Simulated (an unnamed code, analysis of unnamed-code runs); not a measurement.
# monolayer As2S3 with V_As (site 1), part 2 of 2

We look for the structure, spin, formation energy and gap states of neutral V_As (site 1) in monolayer As2S3. Model: a cell of 40 host atoms with 1 As taken out.

unnamed code; plane-wave PAW DFT, PBE; supercells relaxed in a periodic cell with vacuum, the primitive cell and the final single points with the Coulomb interaction cut along the normal.

So far. Step 6 (Energies and states on the vacuum scale): Under PBE at the zone centre alone, the highest filled state is spin up, spread over 6 of 39 atoms, and the lowest empty one, 0.57 eV above it, is spin down, spread over 4 of 39 atoms.

**6. Energies and states on the vacuum scale (continued)**

Spin density in the ca plane at fractional y = 0.502, through the centre, with atoms of S and As within 0.45 Å of it.

Ten even steps from '0' (-0.12 × 1e-2 e/Å³) to '9' (2.26 × 1e-2 e/Å³), each cell a mean:
```
00000000000000000000000000000000000000000000
00000000000000000000000000000000000000000000
00000000000000000000000000000000000000000000
00000000000000000000000000000000000000000000
00000000000000000000000000000000000000000000
00000000000000000000000000000000000000000000
00000000000000000000000000000000000000000000
00000000000000000000000000000000000000000000
00000000000000000000000000000000000000000000
00000000000000000000011110000000000000000000
00000000000000000000001110000000000000000000
00000000000000000015730000000000000000000000
00000000000000014962962000000000000000000000
00000000000000014651000000000000000000000000
00000000000000001343210000000000000000000000
00000000000000000100101100000000000000000000
00000000000000012454101210000000000000000000
00000000000000001111000100000000000000000000
00000000000000000000000000000000000000000000
00000000000000000000000000000000000000000000
00000000000000000000000000000000000000000000
00000000000000000000000000000000000000000000
00000000000000000000000000000000000000000000
00000000000000000000000000000000000000000000
```
Columns run along c (16.0 Å, from fractional 0.27 to 0.77 of the cell), rows up along a (18.2 Å). Atoms in or near the plane, at fractional coordinates: S at (0.48, 0.48), As at (0.52, 0.99), As at (0.48, 0.35), S at (0.46, 0.95), As at (0.47, 0.82).

Valence density in the ca plane at fractional y = 0.502, through the centre, with atoms of S and As within 0.45 Å of it. It is the smooth field of the valence electrons, not physical close to the nuclei.

Values in units of 1e0 e/Å³, 13 rows by 16 columns, each cell a mean:
```
0.0 0.0 0.0 0.0 0.0 0.7 0.9 1.5 5.7 0.2 0.0 0.0 0.0 0.0 0.0 0.0
0.0 0.0 0.0 0.0 0.0 0.4 1.6 0.2 0.1 0.0 0.0 0.0 0.0 0.0 0.0 0.0
0.0 0.0 0.0 0.0 0.0 0.8 7.5 0.6 0.6 0.2 0.0 0.0 0.0 0.0 0.0 0.0
0.0 0.0 0.0 0.0 0.0 0.0 0.1 0.1 0.2 0.1 0.0 0.0 0.0 0.0 0.0 0.0
0.0 0.0 0.0 0.0 0.0 0.0 0.0 0.0 0.0 0.0 0.0 0.0 0.0 0.0 0.0 0.0
0.0 0.0 0.0 0.0 0.0 0.0 0.1 0.2 0.2 0.0 0.0 0.0 0.0 0.0 0.0 0.0
0.0 0.0 0.0 0.0 0.0 0.2 0.9 0.8 0.2 0.0 0.0 0.0 0.0 0.0 0.0 0.0
0.0 0.0 0.0 0.0 0.0 0.1 0.7 0.5 0.1 0.0 0.0 0.0 0.0 0.0 0.0 0.0
0.0 0.0 0.0 0.0 0.0 0.1 5.2 4.1 0.6 0.5 0.0 0.0 0.0 0.0 0.0 0.0
0.0 0.0 0.0 0.0 0.0 0.0 0.1 0.1 0.5 0.5 0.0 0.0 0.0 0.0 0.0 0.0
0.0 0.0 0.0 0.0 0.0 0.0 0.0 0.0 0.0 0.0 0.0 0.0 0.0 0.0 0.0 0.0
0.0 0.0 0.0 0.0 0.0 0.0 0.1 0.4 0.2 0.0 0.0 0.0 0.0 0.0 0.0 0.0
0.0 0.0 0.0 0.0 0.0 0.1 0.1 1.0 3.8 0.1 0.0 0.0 0.0 0.0 0.0 0.0
```
Columns run along c (16.0 Å, from fractional 0.27 to 0.77 of the cell), rows up along a (18.2 Å). Atoms in or near the plane, at fractional coordinates: S at (0.48, 0.48), As at (0.52, 0.99), As at (0.48, 0.35), S at (0.46, 0.95), As at (0.47, 0.82).

Electrostatic potential energy in the ca plane at fractional y = 0.502, through the centre, with atoms of S and As within 0.45 Å of it. With pseudopotentials it is smooth inside the atoms' cores, unlike the true potential.

Ten even steps from '0' (-22 eV) to '9' (0 eV), each cell a mean:
```
99999999999999720024147614899999999999999999
99999999999998500015654468999999999999999999
99999999999999853246889999999999999999999999
99999999999998622531578889999999999999999999
99999999999998614751341147999999999999999999
99999999999999975446762258999999999999999999
99999999999999999999999999999999999999999999
99999999999999999999999999999999999999999999
99999999999999999999999999999999999999999999
99999999999999999999999999999999999999999999
99999999999999999887766789999999999999999999
99999999999999985100256789999999999999999999
99999999999999983000058999999999999999999999
99999999999999987433589999999999999999999999
99999999999999986222258999999999999999999999
99999999999999983289315434799999999999999999
99999999999999987322243000279999999999999999
99999999999999999888887433689999999999999999
99999999999999999999999999999999999999999999
99999999999999999999999999999999999999999999
99999999999999999999878999999999999999999999
99999999999999999997546899999999999999999999
99999999999999999998654578999999999999999999
99999999999999998886225415899999999999999999
```
Columns run along c (16.0 Å, from fractional 0.27 to 0.77 of the cell; values clipped at the 3rd and 97th percentile), rows up along a (18.2 Å). Atoms in or near the plane, at fractional coordinates: S at (0.48, 0.48), As at (0.52, 0.99), As at (0.48, 0.35), S at (0.46, 0.95), As at (0.47, 0.82).

Formation energy from total energies, with As (grey arsenic (A7)) as references:

```csv
total moment (μB),formation energy (eV)
1,1.60
```

At the limits that the elements set: 1.60 eV (As-rich) and 1.24 eV (S-rich); other compounds of these elements are not counted.

Levels in the gap that spread over about a quarter of the atoms at most (wider ones, and those within about 0.1 eV of an edge, are left out):

```csv
spin,occupation,above the perfect sheet's valence top (eV),atoms it spreads over
down,0.00,0.78,4.3
up,1.00,0.21,5.7
```

**7. Results**

```
valence top of the perfect sheet below vacuum                               : 5.77 eV
gap of the perfect sheet (PBE)                                              : 2.29 eV
largest displacement, common shift taken out                                : 1.38 Å
atoms nearest to the centre                                                 : S 1.26, S 1.49, S 2.73, As 3.02, S 3.43, As 3.45 Å
formation energy, elements as references (PBE)                              : 1.60 eV
moment of the lowest state among those obtained                             : 1 μB
levels over 0.1 eV inside the gap, on about a quarter of the atoms or fewer : 2
```

What this shows: Under PBE the neutral defect costs 1.60 eV against the perfect sheet and the elements' reference phases, with the moment held at 1 μB, the only one obtained. 2 localised Kohn–Sham levels lie inside the gap, counting those on about a quarter of the atoms or fewer and clear of the band edges; the highest filled one is 0.21 eV above the valence top; the lowest empty one is 1.51 eV below the conduction bottom. Not obtained: single point, charge 0, PBE0 at 1 μB (refused). Keep in mind: the images lie 11.8 Å apart in the plane; semilocal functionals make the gap too small and spread bound carriers; Kohn–Sham levels are not transition levels, and excitons, strong in sheets, are left out; a free-standing sheet, no substrate.

Measured cost of this study's runs, whether or not they are used above (unnamed code, cutoff 420 eV):

| run | level | formula | atoms | k-mesh | hardware | runs | wall time |
| --- | --- | --- | --- | --- | --- | --- | --- |
| cell relaxation | PBE | As2S3 | 10 | 4×6×1 | 4 threads of Arm Neoverse V1, shared host | 1 | 3.6 min |
| SCF | PBE | As2S3 | 40 | 1×1×1 | 4 threads of Arm Neoverse V1, shared host | 1 | 16 s |
| relaxation of atoms | PBE | As2S3 | 40 | 1×1×1 | 4 threads of Arm Neoverse V1, shared host | 1 | 80 s |
| SCF and bands | PBE | As2S3 | 10 | 2×2×1 | 4 threads of Arm Neoverse V1, shared host | 1 | 2.9 min |
| relaxation of atoms | PBE, spin-polarised | As5S8 | 39 | 1×1×1 | 4 threads of Arm Neoverse V1, shared host | 1 | 18 min |
| SCF | PBE, spin-polarised | As5S8 | 39 | 1×1×1 | 4 threads of Arm Neoverse V1, shared host | 2 | 2.7 to 3.3 min each |
| cell relaxation | PBE | As | 2 | 12×12×12 | 1 thread of Intel Xeon at 2.80GHz (Skylake/Cascade Lake), shared host | 1 | 75 s |
| cell relaxation | PBE | S | 24 | 6×3×2 | 6 threads of Arm Neoverse V2, overloaded host | 1 | 14 min |

[Logs are printed without paths, hosts, clocks, repeated set-up lines and the standing remarks that a program may print on its own settings, such as how far it seeks lower states.]

[Hosts, paths, dates, database ids (printed as entryN), source tags and the programs' standing remarks are cut or masked in the printed files.]

[Maps of the electrostatic potential energy from the unnamed code leave out the sawtooth potential of an applied field or a dipole correction, so their vacuum need not be flat.]
